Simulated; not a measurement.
# HgSe (F-43m): thermal expansion under pressure, part 3 of 4

How does compression alter the response of HgSe to heat?

DFT RPBE, scalar-relativistic, plane waves, PAW.

So far. Step 2 (A first coarse run): The start is under 6.8 GPa at this level and looks like a metal on this mesh. Step 5 (Tight relaxation): The residual pressure is 0.0054 GPa, small enough for phonons.

## (7) The quasi-harmonic study

The study relaxes the crystal at several strains, solves the phonons on some of them and minimises the free energy at each temperature (static energy, vibrations, the electrons in a metal, and PV under a set pressure); the q-mesh sets how far the force constants reach.

Input file input.yaml:

```yaml
crystal:
  lattice:
    - [0.0, 3.1253201244, 3.1253201244]
    - [3.1253201244, 0.0, 3.1253201244]
    - [3.1253201244, 3.1253201244, 0.0]
  atoms:
    - { symbol: Hg, position: [0.0, 0.0, 0.0] }
    - { symbol: Se, position: [0.25, 0.25, 0.25] }
kpoints:
  mp_grid: { grid: [12, 12, 12] }
hamiltonian:
  xc: rpbe
scf:
  occupations: { method: methfessel_paxton, width: 0.2 }
  lower_state_search: "off"
output:
  eigenvalues: true
phonons:
  method: dfpt
  qmesh: [4, 4, 4]
  temperatures: { t_max: 800.0, t_step: 50 }
  thermal_expansion: { pressure: 2.0 }
```

Launch:

```
dft run input.yaml --threads 8 --pin off --max-ram 16384MiB --backend cpu --events-out ev --progress --plain --runs-dir out
```

Numbers of over 12 decimals in the logs are rounded to 6 here.

Log:

```text
Warning: phonons: the dynamical matrix that this run interpolates holds no multipole term above the dipole-dipole one, and a site of this crystal is no centre of inversion, so its interpolated transverse optical and acoustic branches and sound speeds can stay off near Gamma, and the density of states and the thermodynamics with them. What a run solves at a wave vector of phonons.qpoints, Gamma apart, where the deck admits one, is free of this, and under fd what a larger phonons.supercell samples
[...]
Crystal: 2 atoms, lattice volume = 61.054 Å³
Basis set: ecut = 487.2 eV, 1459 PW (Γ), exchange–correlation on 64×64×64 points (8 copies of the dense FFT grid, shifted against one another)
Bands: 22, of which v1, the nominal top of the filled ones, is band 18 counted from 1 (17 counted from 0)
Symmetry: 24 space group operations
[...]
k-points: 72 of 1728 (time reversal used)
[...]
SCF iter   1: F=—  HF=-19303.634665 eV  |F-HF|=—  |Δ(HF+E_count)|=         —  Δρ=2.37e-3  dr2=3.56e-3  ethr=1.77e-3  ⟨swp⟩=5.1  Hψ=6639  notcnv=0
[...]
SCF iter   9: F=-19303.634939 eV  HF=-19303.634939 eV  |F-HF|=2.18e-11  |Δ(HF+E_count)|=  5.49e-10  S|Δr|=    0.00e0  Δρ=5.64e-8  dr2=1.74e-12  ethr=1.00e-12  ⟨swp⟩=6.8  Hψ=7456  notcnv=0
SCF 1 converged in 9 iterations: F = -19303.634939 eV  dr2 = 1.74e-12
[...]
relax step   1: F+E_penalty+E_count = -19303.63493894 eV  Δ(F+E_penalty+E_count) = +0.000e0 eV  max|allowed force component| = 8.327e-17 eV/Å  Δτ_max = 0.0000 Å  (9 SCF iters, accepted)
SCF converged after 9 iterations
[...]
Free energy (F): -19303.634939 eV
[...]
Internal energy: -19303.635944 eV  (E = F + TS)
E sigma→0 (E₀):  -19303.635190 eV
Entropy (-TS):   0.001006 eV (0.503 meV/atom)
Fermi energy:    7.718310 eV
[...]
--- Stress (GPa, compression-positive) ---
        1.996087      -0.000000      -0.000000
       -0.000000       1.996087       0.000000
       -0.000000       0.000000       1.996087
  P = ⅓ Tr σ = 1.9961 GPa (19.961 kbar)
--- Band table (eV; the first three rows and the last of 72) ---
  k-point 0: bands = [... 14 lower, 1.5681, 6.7684, 7.6738, 7.6738, 7.6738, 13.3323, 13.3323, 13.3323]
  k-point 1: bands = [... 14 lower, 1.5672, 6.3020, 7.6126, 7.6126, 8.0378, 13.1494, 13.4225, 13.4225]
  k-point 2: bands = [... 14 lower, 1.5667, 5.5050, 7.4516, 7.4516, 8.5040, 12.9781, 13.6439, 13.6439]
  k-point 71: bands = [... 14 lower, 2.0599, 2.8734, 5.3969, 5.5999, 11.0695, 13.0292, 13.8191, 15.4366]
── thermal expansion: 3 new cells, 3 in all ──
thermal expansion: relaxation of cell 2
thermal expansion: relaxation of cell 3
── thermal expansion: 2 new cells, 5 in all ──
thermal expansion: relaxation of cell 4
thermal expansion: electrons of cell 4
thermal expansion: phonons of cell 4
thermal expansion: relaxation of cell 5
thermal expansion: electrons of cell 1
thermal expansion: electrons of cell 2
thermal expansion: electrons of cell 3
thermal expansion: electrons of cell 5
thermal expansion: phonons of cell 5
── thermal expansion: 5 new cells, 10 in all ──
thermal expansion: relaxation of cell 6
thermal expansion: relaxation of cell 7
thermal expansion: relaxation of cell 8
thermal expansion: relaxation of cell 9
thermal expansion: relaxation of cell 10
thermal expansion: electrons of cell 6
thermal expansion: electrons of cell 7
thermal expansion: electrons of cell 8
thermal expansion: electrons of cell 9
thermal expansion: electrons of cell 10
thermal expansion: phonons of cell 6
thermal expansion: phonons of cell 7
WARN: thermal expansion: phonon_interpolation_lacks_dipole_term in the phonons of 4 cells: 4, 5, 6, 7
--- Relaxed structure (1 steps of the walk, 1 accepted, 0 SCFs on fresh bases) ---
  F+E_penalty+E_count = -19303.63493894 eV   max|allowed force component| = 8.327e-17 eV/Å
  atoms:
    - { symbol: Hg, position: [0.0, 0.0, 0.0] }
    - { symbol: Se, position: [0.25, 0.25, 0.25] }
--- Thermal expansion: 10 cells in 3 rounds, 2 GPa ---
  no lower state was looked for at cell 4: scf.lower_state_search: off
  without vibrations: a 4.41987, b 4.41987, c 4.41987 Å, V 61.0540 Å³, B 45.86 GPa
  at 0 K: a 4.42424, b 4.42424, c 4.42424 Å, V 61.2354 Å³, B 45.18 GPa
  zero-point expansion: a +0.099, b +0.099, c +0.099, V +0.297 %
      T/K        a/Å        b/Å        c/Å       V/Å³ | expansion of a, b, c, V (1e-6/K)   | that of V in the mean from 25 °C | C_P, C_V (J/mol K of the cell) | B_T, B_S (GPa)
     0.00    4.42424    4.42424    4.42424    61.2354 |    0.00    0.00    0.00    0.00 |    0.91 |     0.000     0.000 |    45.18    45.18
   100.00    4.42269    4.42269    4.42269    61.1710 |   -0.05   -0.05   -0.05   -0.16 |    6.67 |    41.267    41.267 |    42.91    42.91
   200.00    4.42335    4.42335    4.42335    61.1983 |    2.46    2.46    2.46    7.37 |    8.92 |    47.409    47.393 |    40.09    40.10
   298.15    4.42464    4.42464    4.42464    61.2520 |    3.42    3.42    3.42   10.27 |       - |    48.796    48.753 |    37.36    37.39
   350.00    4.42548    4.42548    4.42548    61.2866 |    3.84    3.84    3.84   11.52 |   10.90 |    49.137    49.075 |    35.94    35.98
   450.00    4.42735    4.42735    4.42735    61.3646 |    4.65    4.65    4.65   13.94 |   12.11 |    49.535    49.427 |    33.27    33.35
   550.00    4.42961    4.42961    4.42961    61.4583 |    5.55    5.55    5.55   16.66 |   13.38 |    49.796    49.622 |    30.72    30.82
   650.00    4.43230    4.43230    4.43230    61.5705 |    6.63    6.63    6.63   19.89 |   14.78 |    50.020    49.751 |    28.30    28.45
   750.00    4.43552    4.43552    4.43552    61.7046 |    7.92    7.92    7.92   23.77 |   16.36 |    50.259    49.849 |    26.06    26.28
   800.00    4.43736    4.43736    4.43736    61.7814 |    8.66    8.66    8.66   25.98 |   17.22 |    50.395    49.892 |    25.03    25.28
  the static fit leaves 0.001 meV an atom of the energies and, of the stresses, 0.000 GPa of each cell's largest along a strain (root mean squares over the cells), whose Pulay part it has at -0.013 GPa
  vibrations' free energy: its fit passes through its cells
  the electrons' free energy at temperature is in it; its fit leaves 0.0000 meV an atom at the most
  free energies summed between the sampled wave vectors
  estimated error of the fitted expansion in any direction: up to 0.094e-6/K, at 800 K, with few degrees of freedom (an estimate, not a bound: it was exceeded on models of known expansion)
  by sums over the sampled wave vectors an expansion of the volume parts by up to 3.90e-6/K
  by a static energy of one degree less an expansion of the volume parts by up to 0.02e-6/K
  the FFT grids of the static calculations differ: 32 × 32 × 32, 36 × 36 × 36
  no band gap in 1 cell: 6, and one in the others
  phonon_interpolation_lacks_dipole_term in the phonons of 4 cells: 4, 5, 6, 7
```

Run time: 32 min. Hardware: 8 threads of Arm Neoverse V2, shared host; peak memory 5.3 GiB.

Numbers from this step:

- pressure: 1.996 GPa
- volume expansion coefficient at 298 K: 10.27 1e-6/K
- C_P at 298 K: 24.40 J/mol-atom/K
- entropy at 298 K: 52.54 J/mol-atom/K
- isothermal bulk modulus at 298 K: 37.36 GPa
- Grüneisen parameter at 298 K: 0.2903
- volume at 298 K: 30.63 Å³/atom
- principal linear expansion coefficients at 298 K: 3.424, 3.424, 3.424 1e-6/K

Strained cells of the study; zero-point energy where phonons were solved; the pressures are stresses at a fixed cutoff and can carry an offset from the finite basis. Expansion cells, by row:

| cell | \|a\| (Å) | \|b\| (Å) | \|c\| (Å) | V (Å³/atom) | E - E_lowest (meV/atom) | pressure, compression positive (GPa) | gap (eV) | zero-point energy (meV/atom) |
| --- | --- | --- | --- | --- | --- | --- | --- | --- |
| 1 | 4.42 | 4.42 | 4.42 | 30.53 | 7.973 | 1.983 | 1.78e-15 | - |
| 2 | 4.455 | 4.455 | 4.455 | 31.27 | 1.214 | 0.949 | 1.78e-15 | - |
| 3 | 4.385 | 4.385 | 4.385 | 29.81 | 19.51 | 3.144 | 1.78e-15 | - |
| 4 | 4.42 | 4.42 | 4.42 | 30.53 | 7.901 | 1.975 | 2.67e-15 | 17.58 |
| 5 | 4.442 | 4.442 | 4.442 | 30.99 | 3.156 | 1.313 | 8.88e-16 | 17.2 |
| 6 | 4.43 | 4.43 | 4.43 | 30.75 | 5.459 | 1.66 | - | 17.4 |
| 7 | 4.451 | 4.451 | 4.451 | 31.18 | 1.764 | 1.062 | 8.88e-16 | 17.04 |
| 8 | 4.376 | 4.376 | 4.376 | 29.63 | 23.09 | 3.448 | 1.78e-15 | - |
| 9 | 4.398 | 4.398 | 4.398 | 30.08 | 14.52 | 2.685 | 8.88e-16 | - |
| 10 | 4.467 | 4.467 | 4.467 | 31.51 | 0 | 0.64 | 1.42e-14 | - |

Quasi-harmonic; a, b, c are the run's own cell vectors. Expansion, by row:

| T (K) | a (Å) | b (Å) | c (Å) | alpha (deg) | beta (deg) | gamma (deg) | cell volume (Å³/cell) | alpha_a (1e-6/K) | alpha_b (1e-6/K) | alpha_c (1e-6/K) | alpha_V (1e-6/K) | C_P (J/mol-atom/K) | C_V (J/mol-atom/K) | S (J/mol-atom/K) | B_T (GPa) | B_S (GPa) | Grueneisen | extrapolation | fit error (1e-6/K) |
| --- | --- | --- | --- | --- | --- | --- | --- | --- | --- | --- | --- | --- | --- | --- | --- | --- | --- | --- | --- |
| 0 | 4.424 | 4.424 | 4.424 | 60 | 60 | 60 | 61.24 | 0 | 0 | 0 | 0 | 0 | 0 | 0 | 45.18 | 45.18 | - | 0 | 0 |
| 50 | 4.423 | 4.423 | 4.423 | 60 | 60 | 60 | 61.19 | -4.41 | -4.41 | -4.41 | -13.24 | 14.17 | 14.16 | 15.16 | 44.27 | 44.3 | -0.763 | 0 | 0.02 |
| 100 | 4.423 | 4.423 | 4.423 | 60 | 60 | 60 | 61.17 | -0.05 | -0.05 | -0.05 | -0.16 | 20.63 | 20.63 | 27.37 | 42.91 | 42.91 | -0.006 | 0 | 0.02 |
| 150 | 4.423 | 4.423 | 4.423 | 60 | 60 | 60 | 61.18 | 1.63 | 1.63 | 1.63 | 4.88 | 22.81 | 22.81 | 36.22 | 41.5 | 41.51 | 0.163 | 0 | 0.01 |
| 200 | 4.423 | 4.423 | 4.423 | 60 | 60 | 60 | 61.2 | 2.46 | 2.46 | 2.46 | 7.37 | 23.7 | 23.7 | 42.92 | 40.09 | 40.1 | 0.23 | 0 | 0.01 |
| 250 | 4.424 | 4.424 | 4.424 | 60 | 60 | 60 | 61.22 | 3 | 3 | 3 | 9 | 24.15 | 24.14 | 48.26 | 38.69 | 38.71 | 0.266 | 0 | 0.02 |
| 298.1 | 4.425 | 4.425 | 4.425 | 60 | 60 | 60 | 61.25 | 3.42 | 3.42 | 3.42 | 10.27 | 24.4 | 24.38 | 52.54 | 37.36 | 37.39 | 0.29 | 0 | 0.02 |
| 300 | 4.425 | 4.425 | 4.425 | 60 | 60 | 60 | 61.25 | 3.44 | 3.44 | 3.44 | 10.32 | 24.41 | 24.38 | 52.69 | 37.31 | 37.34 | 0.291 | 0 | 0.02 |
| 350 | 4.425 | 4.425 | 4.425 | 60 | 60 | 60 | 61.29 | 3.84 | 3.84 | 3.84 | 11.52 | 24.57 | 24.54 | 56.46 | 35.94 | 35.98 | 0.311 | 0 | 0.03 |
| 400 | 4.426 | 4.426 | 4.426 | 60 | 60 | 60 | 61.32 | 4.24 | 4.24 | 4.24 | 12.71 | 24.68 | 24.64 | 59.75 | 34.59 | 34.65 | 0.329 | 0 | 0.03 |
| 450 | 4.427 | 4.427 | 4.427 | 60 | 60 | 60 | 61.36 | 4.65 | 4.65 | 4.65 | 13.94 | 24.77 | 24.71 | 62.66 | 33.27 | 33.35 | 0.347 | 0 | 0.04 |
| 500 | 4.428 | 4.428 | 4.428 | 60 | 60 | 60 | 61.41 | 5.08 | 5.08 | 5.08 | 15.25 | 24.84 | 24.77 | 65.28 | 31.98 | 32.07 | 0.364 | 0 | 0.04 |
| 550 | 4.43 | 4.43 | 4.43 | 60 | 60 | 60 | 61.46 | 5.55 | 5.55 | 5.55 | 16.66 | 24.9 | 24.81 | 67.65 | 30.72 | 30.82 | 0.382 | 0 | 0.04 |
| 600 | 4.431 | 4.431 | 4.431 | 60 | 60 | 60 | 61.51 | 6.07 | 6.07 | 6.07 | 18.2 | 24.95 | 24.85 | 69.82 | 29.49 | 29.62 | 0.4 | 0 | 0.05 |
| 650 | 4.432 | 4.432 | 4.432 | 60 | 60 | 60 | 61.57 | 6.63 | 6.63 | 6.63 | 19.89 | 25.01 | 24.88 | 71.82 | 28.3 | 28.45 | 0.42 | 0 | 0.05 |
| 700 | 4.434 | 4.434 | 4.434 | 60 | 60 | 60 | 61.63 | 7.25 | 7.25 | 7.25 | 21.74 | 25.07 | 24.9 | 73.67 | 27.16 | 27.34 | 0.44 | 0 | 0.07 |
| 750 | 4.436 | 4.436 | 4.436 | 60 | 60 | 60 | 61.7 | 7.92 | 7.92 | 7.92 | 23.77 | 25.13 | 24.92 | 75.4 | 26.06 | 26.28 | 0.462 | 0 | 0.08 |
| 800 | 4.437 | 4.437 | 4.437 | 60 | 60 | 60 | 61.78 | 8.66 | 8.66 | 8.66 | 25.98 | 25.2 | 24.95 | 77.03 | 25.03 | 25.28 | 0.485 | 0 | 0.09 |

Expansion coefficient against temperature; values in 1e-6/K:

| temperature (K) | volume | principal 1 |
| --- | --- | --- |
| 0 | 0 | 0 |
| 50 | -13.2 | -4.41 |
| 100 | -0.16 | -0.05 |
| 150 | 4.88 | 1.63 |
| 200 | 7.37 | 2.46 |
| 250 | 9 | 3 |
| 298 | 10.3 | 3.42 |
| 300 | 10.3 | 3.44 |
| 350 | 11.5 | 3.84 |
| 400 | 12.7 | 4.24 |
| 450 | 13.9 | 4.65 |
| 500 | 15.2 | 5.08 |
| 550 | 16.7 | 5.55 |
| 600 | 18.2 | 6.07 |
| 650 | 19.9 | 6.63 |
| 700 | 21.7 | 7.25 |
| 750 | 23.8 | 7.92 |
| 800 | 26.0 | 8.66 |

At 298 K the volume expansion is 10.3 × 10⁻⁶/K and B_T is 37.4 GPa. The program raised the cutoff to 487.2 eV by itself: with no cutoff typed, the study takes about 1.16 times the default for its relaxations and scales it with the volume for the phonons.

## (8) Relaxation under pressure, pressure 10 GPa

The study at pressure needs a start near its own equilibrium, so the cell is first relaxed to that pressure.

input.yaml, the sections that differ from step 7:

```yaml
crystal:
  lattice:
    - [0.0, 3.176664704, 3.176664704]
    - [3.176664704, 0.0, 3.176664704]
    - [3.176664704, 3.176664704, 0.0]
  atoms:
    - { symbol: Hg, position: [0.0, 0.0, 0.0] }
    - { symbol: Se, position: [0.25, 0.25, 0.25] }
output:
  forces: true
  stress: true
  eigenvalues: true
relax:
  adjacent_minimum: "off"
  f_tol: 0.001
  max_steps: 60
  cell: { stress_tol: 0.05, p_target: 10.0 }
# kpoints, hamiltonian, scf: as in step 7
# phonons: removed
```

Log:

```text
[...]
Crystal: 2 atoms, lattice volume = 64.113 Å³
Basis set: ecut = 420 eV, 1243 PW (Γ), exchange–correlation on 64×64×64 points (8 copies of the dense FFT grid, shifted against one another)
Bands: 22, of which v1, the nominal top of the filled ones, is band 18 counted from 1 (17 counted from 0)
Symmetry: 24 space group operations
[...]
k-points: 72 of 1728 (time reversal used)
[...]
k-point 71: bands = [... 14 lower, 3.8393, 4.2345, 6.8134, 7.2005, 13.5623, 15.0187, 16.0174, 17.3928]
--- Relaxed structure (4 steps of the walk, 4 accepted, 1 SCFs on fresh bases) ---
[...]
cell:  # Å, volume = 53.7202 Å³
    - [0, 2.994810, 2.994810]
    - [2.994810, 0, 2.994810]
    - [2.994810, 2.994810, 0]
  atoms:
    - { symbol: Hg, position: [0, 0, 0] }
    - { symbol: Se, position: [0.25, 0.25, 0.25] }
[key lines of the parts left out:]
SCF converged after 7 iterations
Free energy (F): -19303.379930 eV
Fermi energy:    9.817401 eV
P = ⅓ Tr σ = 9.9839 GPa (99.839 kbar)
```

Wall time 7.7 s (8 threads); peak memory 0.52 GiB; 46 s of CPU time.

The steps of the relaxation:

| step | energy less that of the first step (eV) | largest force component (eV/Å) | pressure (GPa) | volume (Å³) |
| --- | --- | --- | --- | --- |
| 1 | 0.0000 | 0.0000 | 0.01 | 64.11 |
| 2 | 0.1880 | 0.0000 | 7.91 | 55.19 |
| 3 | 0.3010 | 0.0000 | 10.75 | 53.23 |
| 4 | 0.2694 | 0.0000 | 9.99 | 53.72 |
| 5* | 0.2712 | 0.0000 | 9.98 | 53.72 |

Relaxation steps marked * repeat the geometry before them on a plane-wave basis chosen anew for their cell, so energy and pressure can jump there.

The run keeps the 24 symmetry operations that it works with, so distortions that break them were not tested.

| conventional cell, symmetrised | before | after | change |
| --- | --- | --- | --- |
| a (Å) | 6.353 | 5.990 | -5.7 % |
| b (Å) | 6.353 | 5.990 | -5.7 % |
| c (Å) | 6.353 | 5.990 | -5.7 % |
| volume (Å³/atom) | 32.06 | 26.86 | -16.2 % |

Final coordinates:

```xyz
2
Lattice="0.0000 2.9948 2.9948 2.9948 0.0000 2.9948 2.9948 2.9948 0.0000" Properties=species:S:1:pos:R:3 pbc="T T T"
Hg    0.0000    0.0000    0.0000
Se    1.4974    1.4974    1.4974
```

This step gave:

| Quantity | Value |
| --- | --- |
| pressure | 9.984 GPa |
| volume per atom | 26.86 Å³/atom |

The cell shrank by 16.2 % in volume.

(Part 3 of 4 ends here.)

[Logs are printed without paths, hosts, clocks, repeated set-up lines and the standing remarks that a program may print on its own settings, such as how far it seeks lower states.]

[Hosts, paths, dates, database ids (printed as entryN), source tags and the programs' standing remarks are cut or masked in the printed files.]

[A step with changed settings may run another functional than the one named; its input shows which.]
